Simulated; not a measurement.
**Functionals, potentials and the resistivity of NbAs (I4_1md)**

Wanted: the spread of λ and resistivity of NbAs (I4_1md) over levels of theory. The first relaxation steps of the session are not shown, so no cell shown is the starting entry, unless a step says so.

Program: an electronic-structure code. Level of theory: DFT PBE, scalar-relativistic, plane waves, PAW, in the first sound run; inputs show where later runs differ. Results are calculated unless marked as measured.

Experimental background.

For NbAs (sintered polycrystalline pellet), “Properties of Binary Transition-Metal Arsenides (TAs)” (2012, arxiv:1205.3947) gives, by relaxation calorimetry: Sommerfeld coefficient γ (electronic heat capacity coefficient, fit below 8 K) 0.28 mJ/(mol K²).

## (1) The cell after earlier relaxation steps

The structure is tetragonal, space group I4_1md (No. 109). The conventional cell has a = 3.473 Å, b = 3.473 Å, c = 11.752 Å, α = 90.00°, β = 90.00°, γ = 90.00°. Nb has 6 As at 2.63 to 2.64 Å nearest. Nearest to As lie 6 Nb at 2.63 to 2.64 Å. Farther neighbours are not listed.

## (2) Tight relaxation

Residual forces and stress shift phonon frequencies, so the cell is relaxed again, with tight thresholds and the mesh and smearing of this input. Earlier relaxation steps are not shown.

Contents of input.yaml:

```yaml
crystal:
  lattice:
    - [-1.7366495467, 1.7366495467, 5.8760989107]
    - [1.7366495467, -1.7366495467, 5.8760989107]
    - [1.7366495467, 1.7366495467, -5.8760989107]
  atoms:
    - { symbol: Nb, position: [-0.0010989681, -0.0010989681, 0.0] }
    - { symbol: Nb, position: [0.7489010319, 0.2489010319, 0.5] }
    - { symbol: As, position: [0.4170989681, 0.4170989681, 0.0] }
    - { symbol: As, position: [0.1670989681, 0.6670989681, 0.5] }
kpoints:
  mp_grid: { grid: [12, 12, 12] }
hamiltonian:
  xc: pbe
scf:
  occupations: { method: methfessel_paxton, width: 0.2 }
output:
  forces: true
  stress: true
  eigenvalues: true
relax:
  adjacent_minimum: "off"
  f_tol: 0.001
  max_steps: 60
  cell: { stress_tol: 0.01 }
```

Started as:

```
$ dft run input.yaml --threads 8 --pin off --max-ram 16384MiB --backend cpu --events-out ev --progress --plain --runs-dir out
```

Numbers of over 12 decimals in the logs are rounded to 6 here.

Output:

```text
[the first part of the log is left out]
  E_vpaw       = 247.293224  (= ΣTr[D̂ρ^β])
  E_aug_tail   = 0.000028  (compensation charges beyond the density's cutoff)
  E_ewald      = -6162.503767
  E_smearing   = 0.001876  (= −TS)
  E_closure    = 0.000000  (closes the sum)
  Σ components = -18819.602715   (vs F -18819.602715, Δ=0.00e0)
--- Forces (eV/Å), atoms counted from 1 ---
  atom   1  Nb    -0.00000000     0.00000000    -0.00099086
  atom   2  Nb     0.00000000    -0.00000000    -0.00099086
  atom   3  As    -0.00000000    -0.00000000     0.00099086
  atom   4  As     0.00000000     0.00000000     0.00099086
  max |Σ_I F_I| component: 1.23e-8 eV/Å
--- Stress (GPa, compression-positive) ---
       -0.004881       0.000000      -0.000000
        0.000000      -0.004881       0.000000
       -0.000000      -0.000000      -0.009567
  P = ⅓ Tr σ = -0.0064 GPa (-0.064 kbar)
--- Band table (eV; the first three rows and the last of 163) ---
  k-point 0: bands = ["-39.1997", "-39.1738", "-19.5517", "-19.5517", "-19.5387", "-19.5343", "-19.5317", "-19.5304", "-19.5255", "-19.5255", "-19.5245", "-19.5223", "-15.3981", "-15.3027", "-15.3027", "-15.1619", "-15.1619", "-15.1070", "2.8272", "5.0156", "9.8706", "13.1844", "13.7721", "13.7721", "13.9508", "14.3066", "14.5880", "14.5880", "16.6290", "17.1829", "18.3347", "18.8541", "18.8541", "19.6660"]
  k-point 1: bands = ["-39.1978", "-39.1728", "-19.5522", "-19.5513", "-19.5381", "-19.5343", "-19.5328", "-19.5318", "-19.5253", "-19.5253", "-19.5233", "-19.5217", "-15.3915", "-15.3151", "-15.3122", "-15.1749", "-15.1707", "-15.1064", "2.9924", "5.0688", "9.9767", "12.8327", "13.6069", "13.7177", "13.7190", "14.1392", "14.6809", "14.8092", "16.3968", "16.8923", "18.2939", "18.5856", "19.0898", "19.4610"]
  k-point 2: bands = ["-39.1925", "-39.1703", "-19.5537", "-19.5501", "-19.5367", "-19.5366", "-19.5345", "-19.5334", "-19.5249", "-19.5248", "-19.5209", "-19.5199", "-15.3814", "-15.3481", "-15.3292", "-15.2071", "-15.1941", "-15.1078", "3.4456", "5.1875", "10.3271", "12.0956", "12.7651", "13.1256", "13.3326", "14.3667", "15.0497", "15.1553", "16.2651", "16.2714", "18.0581", "18.4541", "19.4702", "19.5370"]
  k-point 162: bands = ["-39.1868", "-39.1868", "-19.5533", "-19.5533", "-19.5360", "-19.5360", "-19.5310", "-19.5310", "-19.5240", "-19.5240", "-19.5238", "-19.5238", "-15.3102", "-15.3102", "-15.2545", "-15.2545", "-15.1542", "-15.1542", "3.7285", "3.7285", "12.0146", "12.0146", "13.3582", "13.3582", "13.5106", "13.5106", "15.3966", "15.3966", "16.8926", "16.8926", "17.8434", "17.8434", "19.0439", "19.0439"]
--- Relaxed structure (1 steps of the walk, 1 accepted, 1 SCFs on fresh bases) ---
  F+E_penalty+E_count = -18819.60271498 eV   max|allowed force component| = 9.909e-4 eV/Å   (the final SCF, on the basis selected at the relaxed cell)
  cell:  # Å, volume = 70.8881 Å³
    - [-1.7366495467, 1.7366495467, 5.8760989107]
    - [1.7366495467, -1.7366495467, 5.8760989107]
    - [1.7366495467, 1.7366495467, -5.8760989107]
  atoms:
    - { symbol: Nb, position: [-0.0010989681, -0.0010989681, 0.0] }
    - { symbol: Nb, position: [0.7489010319, 0.248901, 0.5] }
    - { symbol: As, position: [0.4170989681, 0.4170989681, 0.0] }
    - { symbol: As, position: [0.167099, 0.667099, 0.5] }
```

Wall time 8.2 s (8 threads of Arm Neoverse V2, shared host); peak memory 0.65 GiB; 62 s of CPU time.

Little changed from the start: no atom moved by 0.005 Å and no cell edge by 0.1 %.

This step gave:

| Item | Value |
| --- | --- |
| pressure | -0.006443 GPa |
| volume per atom | 17.72 Å³ |
| metallic on mesh | yes |
| gap on the k-mesh | 0 eV |

The largest force is now 9.9e-4 eV/Å and the largest stress component 0.0096 GPa.

## (3) Tight relaxation (LDA, PAW)

The cell is relaxed at this level, with tight thresholds.

This step: DFT LDA, scalar-relativistic, plane waves, PAW.

input.yaml: that of step 2 with these lines changed.

```diff
@@ -13,3 +13,3 @@
 hamiltonian:
-  xc: pbe
+  xc: lda
 scf:
```

Total energies of two functionals don't compare.

Output:

```text
[the first part of the log is left out]
  E_aug_tail   = 0.000026  (compensation charges beyond the density's cutoff)
  E_ewald      = -6269.398769
  E_core_change = 5.001849  (= ΣΔE_core)
  E_smearing   = 0.001316  (= −TS)
  E_closure    = 0.000000  (closes the sum)
  Σ components = -18435.621380   (vs F -18435.621380, Δ=0.00e0)
--- Forces (eV/Å), atoms counted from 1 ---
  atom   1  Nb    -0.00000000    -0.00000000    -0.00001475
  atom   2  Nb     0.00000000    -0.00000000    -0.00001475
  atom   3  As     0.00000000     0.00000000     0.00001481
  atom   4  As    -0.00000000    -0.00000000     0.00001481
  max |Σ_I F_I| component: 1.20e-7 eV/Å
--- Stress (GPa, compression-positive) ---
       -0.009641       0.000000       0.000000
        0.000000      -0.009641      -0.000000
        0.000000      -0.000000      -0.002798
  P = ⅓ Tr σ = -0.0074 GPa (-0.074 kbar)
--- Band table (eV; the first three rows and the last of 163) ---
[...]
--- Relaxed structure (5 steps of the walk, 4 accepted, 1 SCFs on fresh bases) ---
[...]
cell:  # Å, volume = 67.3398 Å³
    - [-1.708838, 1.708838, 5.765147]
    - [1.708838, -1.708838, 5.765147]
    - [1.708838, 1.708838, -5.765147]
  atoms:
    - { symbol: Nb, position: [-0.00124743, -0.00124743, 0] }
    - { symbol: Nb, position: [0.748753, 0.248753, 0.500000] }
    - { symbol: As, position: [0.417247, 0.417247, 0] }
    - { symbol: As, position: [0.167247, 0.667247, 0.500000] }
```

Elapsed: 23 s, on 8 threads; peak memory 0.66 GiB.

Step by step:

```csv
step,energy less that of the first step (eV),largest force component (eV/Å),pressure (GPa),volume (Å³)
1,0.0000,0.0093,-8.54,70.89
2,0.0634,0.0331,13.42,63.19
3,-0.0979,0.0068,-0.95,67.71
4,-0.0991,0.0096,0.09,67.29
5,-0.0992,0.0000,0.00,67.34
6,-0.0987,0.0000,-0.01,67.34
```

The log counts 1 steps on a newly chosen plane-wave basis, not all of them marked here; energy and pressure can jump at such steps. Relaxation step 2 was tried and not accepted.

```csv
"conventional cell, symmetrised",before,after,change
a (Å),3.473,3.418,-1.6 %
b (Å),3.473,3.418,-1.6 %
c (Å),11.752,11.530,-1.9 %
volume (Å³/atom),17.72,16.83,-5.0 %
```

Numbers from this step:

```
gap by band count : 0.004926 eV
pressure          : -0.007360 GPa
volume per atom   : 16.83 Å³
```

The largest force is now 1.5e-5 eV/Å and the largest stress component 0.0096 GPa, small enough for phonons.

## (4) Electron–phonon run: LDA at its own relaxed cell

The functional sets the lattice constant, the bands and the force constants.

Contents of input.yaml:

```yaml
crystal:
  lattice:
    - [-1.7088378197, 1.7088378197, 5.7651466106]
    - [1.7088378197, -1.7088378197, 5.7651466106]
    - [1.7088378197, 1.7088378197, -5.7651466106]
  atoms:
    - { symbol: Nb, position: [-0.0012474349, -0.0012474349, 0.0] }
    - { symbol: Nb, position: [0.7487525651, 0.2487525651, 0.5] }
    - { symbol: As, position: [0.4172474349, 0.4172474349, 0.0] }
    - { symbol: As, position: [0.1672474349, 0.6672474349, 0.5] }
kpoints:
  mp_grid: { grid: [6, 6, 6] }
hamiltonian:
  xc: lda
scf:
  occupations: { method: methfessel_paxton, width: 0.2 }
output:
  eigenvalues: true
phonons:
  method: dfpt
  qmesh: [2, 2, 2]
  temperatures: { t_max: 1000, t_step: 50 }
  qpath:
    path:
      - [[0.0, 0.0, 0.0], [0.0, 0.0, 0.5], [0.25, 0.25, 0.25], [0.0, 0.5, 0.0], [0.0, 0.0, 0.0], [0.5, 0.5, -0.5], [0.27196448, 0.72803552, -0.27196448]]
      - [[-0.27196448, 0.27196448, 0.27196448], [0.0, 0.0, 0.0]]
      - [[0.0, 0.0, 0.5], [-0.04392897, 0.04392897, 0.5]]
      - [[0.5, 0.5, -0.04392897], [0.5, 0.5, -0.5]]
    npoints: 10
  electrical_resistivity:
    mesh: [12, 12, 12]
    temperatures: [20.0, 50.0, 80.0, 100.0, 150.0, 200.0, 273.0, 300.0, 400.0, 500.0, 600.0, 800.0]
  superconductivity: { mesh: [12, 12, 12], eliashberg_equations: false }
  electron_occupations: "off"
```

Output:

```text
[the first part of the log is left out]
  E_hartree    = 2115.128187
  E_xc         = -511.135657
  E_vxc        = -590.214687  (∫ρ·V_xc dr)
  E_paw        = -9439.327294  (= ΣΔE_a)
  E_vpaw       = 229.725443  (= ΣTr[D̂ρ^β])
  E_aug_tail   = 0.000026  (compensation charges beyond the density's cutoff)
  E_ewald      = -6269.398769
  E_core_change = 5.001849  (= ΣΔE_core)
  E_smearing   = 0.000143  (= −TS)
  E_closure    = -0.000000  (closes the sum)
  Σ components = -18435.589588   (vs F -18435.589588, Δ=0.00e0)
--- Band table (eV; the first three rows and the last of 30) ---
  k-point 0: bands = ["-38.2600", "-38.2257", "-18.9512", "-18.9512", "-18.9346", "-18.9305", "-18.9282", "-18.9264", "-18.9194", "-18.9183", "-18.9183", "-18.9153", "-14.5728", "-14.4340", "-14.4340", "-14.2747", "-14.2747", "-14.2097", "3.2067", "5.5665", "10.3417", "13.7212", "14.3828", "14.3828", "14.5058", "14.8825", "15.2376", "15.2376", "17.3569", "17.9608", "19.1984", "19.7376", "19.7376", "20.5557"]
  k-point 1: bands = ["-38.2506", "-38.2213", "-18.9537", "-18.9491", "-18.9340", "-18.9322", "-18.9315", "-18.9291", "-18.9183", "-18.9176", "-18.9141", "-18.9127", "-14.5470", "-14.4907", "-14.4710", "-14.3311", "-14.3142", "-14.2102", "3.8729", "5.7391", "10.8024", "12.6307", "13.3127", "13.7205", "13.9622", "15.0034", "15.6670", "15.7825", "16.9617", "16.9857", "18.8949", "19.3360", "20.4180", "20.4975"]
  k-point 2: bands = ["-38.2307", "-38.2142", "-18.9587", "-18.9515", "-18.9379", "-18.9353", "-18.9278", "-18.9268", "-18.9185", "-18.9181", "-18.9069", "-18.9062", "-14.6032", "-14.5948", "-14.4346", "-14.4229", "-14.3708", "-14.2338", "5.1119", "5.8132", "11.2608", "11.2741", "12.5575", "13.1393", "13.1871", "14.1612", "15.7222", "16.0582", "17.5166", "18.5006", "18.6760", "19.8557", "20.2612", "21.0447"]
  k-point 29: bands = ["-38.2429", "-38.2429", "-18.9532", "-18.9532", "-18.9317", "-18.9317", "-18.9273", "-18.9273", "-18.9183", "-18.9183", "-18.9162", "-18.9162", "-14.4444", "-14.4444", "-14.3942", "-14.3942", "-14.2641", "-14.2641", "4.1753", "4.1753", "12.5803", "12.5803", "13.9207", "13.9207", "14.0200", "14.0200", "16.1340", "16.1340", "17.6434", "17.6434", "18.6740", "18.6740", "19.9910", "19.9910"]
--- Phonons (Γ-DFPT): 6 representative perturbations + reference (Σ response iterations 26) ---
  ASR residual: 1.722e-5 → 0.000e0 eV/Å²; symmetrization residual: 2.779e-7 eV/Å²
  ASR residual per site (eV/Å²): 1.57e-5 1.57e-5 1.72e-5 1.72e-5
  Γ frequencies (cm⁻¹): 0.00 0.00 0.00 150.65 150.65 223.74 250.23 254.89 254.89 267.80 267.80 274.19
--- Phonons (arbitrary-q DFPT): 4 irreducible q on the 2×2×2 mesh ---
  q = [0.0000, 0.0000, 0.0000] (star 1, of the zone-centre solve; hermiticity 3.55e-8, symmetrization 1.32e-13): -0.00 0.00 0.00 150.65 150.65 223.74 250.23 254.89 254.89 267.80 267.80 274.19
  q = [0.0000, 0.0000, -0.5000] (star 2, 6 solved perturbations on 68 of 216 k-point pairs; hermiticity 4.53e-8, symmetrization 3.12e-13): 126.41 126.41 145.95 145.95 192.78 192.78 227.30 227.30 273.38 273.38 295.56 295.56
  q = [0.0000, -0.5000, 0.0000] (star 4, 12 solved perturbations on 68 of 216 k-point pairs; hermiticity 2.97e-8, symmetrization 3.29e-13): 125.47 153.43 164.42 185.86 205.49 218.34 224.77 242.74 248.72 267.29 277.93 292.50
  q = [-0.5000, -0.5000, -0.5000] (star 1, 6 solved perturbations on 46 of 216 k-point pairs; hermiticity 4.69e-8, symmetrization 6.08e-13): 76.56 76.56 131.64 131.64 142.53 142.53 261.32 261.32 261.63 261.63 278.09 278.09
  sum rule: each row above includes the acoustic sum rule's correction from the zone centre's row sums; it moved no ω² by more than (0.25 cm⁻¹)²
  mesh force constants: q→R imaginary residual 9.22e-18; ASR residual 1.722e-5 → 0.000e0 eV/Å²; symmetrization residual 1.066e-14 eV/Å²
  interpolated dispersion: 94 rows × 12 modes
  density of states and harmonic sums: on the 20×20×26 q-mesh, interpolated from the force constants of a 2×2×2 supercell (no non-analytic term)
  largest difference from the sums on the solved wave vectors: F 7.00e-2 eV, S 1.02e-4 and C_V 3.23e-5 eV/K
  zero-point energy: 0.155631 eV/cell   skipped modes (ω ≤ 0): 3   left out of the sums: 2.40e-5 of the cell's modes: C_V's classical limit lies that fraction below 3 k_B per atom; for a crystal, a wire or a layer, F and S can be off by more, and a phonons.interpolated_qmesh denser along its periods is the remedy for the sampling
Error: electrical resistivity: no band crosses the Fermi level on the mesh, and what is asked for on it is of metals alone: remove phonons.electrical_resistivity and phonons.superconductivity, or, if the crystal is a metal, choose a denser mesh (phonons.electrical_resistivity.mesh and phonons.superconductivity.mesh)
The harmonic force constants that this run solved are whole in <dir>
```

Wall time 2.5 min (8 threads); peak memory 1.2 GiB.

The run ended with an error.

The program's message: “electrical resistivity: no band crosses the Fermi level on the mesh, and what is asked for on it is of metals alone: remove phonons.electrical_resistivity and phonons.superconductivity, or, if the cry …”

No band crosses the Fermi level on this mesh, so there is nothing to scatter: at this level the crystal is a semimetal or has a gap.

## (5) Tight relaxation (PBEsol, PAW)

The cell is relaxed at this level, with tight thresholds.

This step: DFT PBEsol, scalar-relativistic, plane waves, PAW.

Contents of input.yaml:

```yaml
crystal:
  lattice:
    - [-1.7366495467, 1.7366495467, 5.8760989107]
    - [1.7366495467, -1.7366495467, 5.8760989107]
    - [1.7366495467, 1.7366495467, -5.8760989107]
  atoms:
    - { symbol: Nb, position: [-0.0010989681, -0.0010989681, 0.0] }
    - { symbol: Nb, position: [0.7489010319, 0.2489010319, 0.5] }
    - { symbol: As, position: [0.4170989681, 0.4170989681, 0.0] }
    - { symbol: As, position: [0.1670989681, 0.6670989681, 0.5] }
kpoints:
  mp_grid: { grid: [12, 12, 12] }
hamiltonian:
  xc: pbesol
scf:
  occupations: { method: methfessel_paxton, width: 0.2 }
output:
  forces: true
  stress: true
  eigenvalues: true
relax:
  adjacent_minimum: "off"
  f_tol: 0.001
  max_steps: 60
  cell: { stress_tol: 0.01 }
```

Output:

```text
[the first part of the log is left out]
  E_aug_tail   = 0.000024  (compensation charges beyond the density's cutoff)
  E_ewald      = -6231.721538
  E_core_change = 2.310275  (= ΣΔE_core)
  E_smearing   = 0.001429  (= −TS)
  E_closure    = 0.000000  (closes the sum)
  Σ components = -18619.967924   (vs F -18619.967924, Δ=0.00e0)
--- Forces (eV/Å), atoms counted from 1 ---
  atom   1  Nb    -0.00000000     0.00000000     0.00002976
  atom   2  Nb     0.00000000     0.00000000     0.00002976
  atom   3  As    -0.00000000     0.00000000    -0.00002977
  atom   4  As     0.00000000     0.00000000    -0.00002977
  max |Σ_I F_I| component: 2.12e-8 eV/Å
--- Stress (GPa, compression-positive) ---
       -0.000894       0.000000      -0.000000
        0.000000      -0.000894      -0.000000
       -0.000000      -0.000000      -0.000586
  P = ⅓ Tr σ = -0.0008 GPa (-0.008 kbar)
--- Band table (eV; the first three rows and the last of 163) ---
[...]
--- Relaxed structure (5 steps of the walk, 4 accepted, 1 SCFs on fresh bases) ---
[...]
cell:  # Å, volume = 68.5727 Å³
    - [-1.719657, 1.719657, 5.797056]
    - [1.719657, -1.719657, 5.797056]
    - [1.719657, 1.719657, -5.797056]
  atoms:
    - { symbol: Nb, position: [-0.00125768, -0.00125768, 0] }
    - { symbol: Nb, position: [0.748742, 0.248742, 0.5] }
    - { symbol: As, position: [0.417258, 0.417258, 0] }
    - { symbol: As, position: [0.167258, 0.667258, 0.5] }
```

It took 23 s on 8 threads; peak memory 0.67 GiB.

Relaxation path:

```csv
step,energy less that of the first step (eV),largest force component (eV/Å),pressure (GPa),volume (Å³)
1,0.0000,0.0031,-5.46,70.89
2,0.0216,0.0134,7.69,65.86
3,-0.0405,0.0029,-0.37,68.73
4,-0.0407,0.0038,0.02,68.56
5,-0.0408,0.0000,0.00,68.57
6,-0.0404,0.0000,0.00,68.57
```

The log counts 1 steps on a newly chosen plane-wave basis, not all of them marked here; energy and pressure can jump at such steps. Relaxation step 2 was tried and not accepted.

```csv
"conventional cell, symmetrised",before,after,change
a (Å),3.473,3.439,-1.0 %
b (Å),3.473,3.439,-1.0 %
c (Å),11.752,11.594,-1.3 %
volume (Å³/atom),17.72,17.14,-3.3 %
```

The relaxed structure:

```xyz
4
Lattice="-1.7197 1.7197 5.7971 1.7197 -1.7197 5.7971 1.7197 1.7197 -5.7971" Properties=species:S:1:pos:R:3 pbc="T T T"
Nb    0.0000    0.0000   -0.0146
Nb    0.0000    1.7197    2.8839
As    0.0000    0.0000    4.8377
As    1.7197    0.0000    1.9392
```

Numbers from this step:

| Property | Result |
| --- | --- |
| gap by band count | 0.001644 eV |
| pressure | -7.92e-4 GPa |
| volume per atom | 17.14 Å³ |

The largest force is now 3.0e-5 eV/Å and the largest stress component 8.9e-4 GPa, small enough for phonons.

[end of part 1 of 5]

[Logs are printed without paths, hosts, clocks, repeated set-up lines and the standing remarks that a program may print on its own settings, such as how far it seeks lower states.]

[Hosts, paths, dates, database ids (printed as entryN), source tags and the programs' standing remarks are cut or masked in the printed files.]
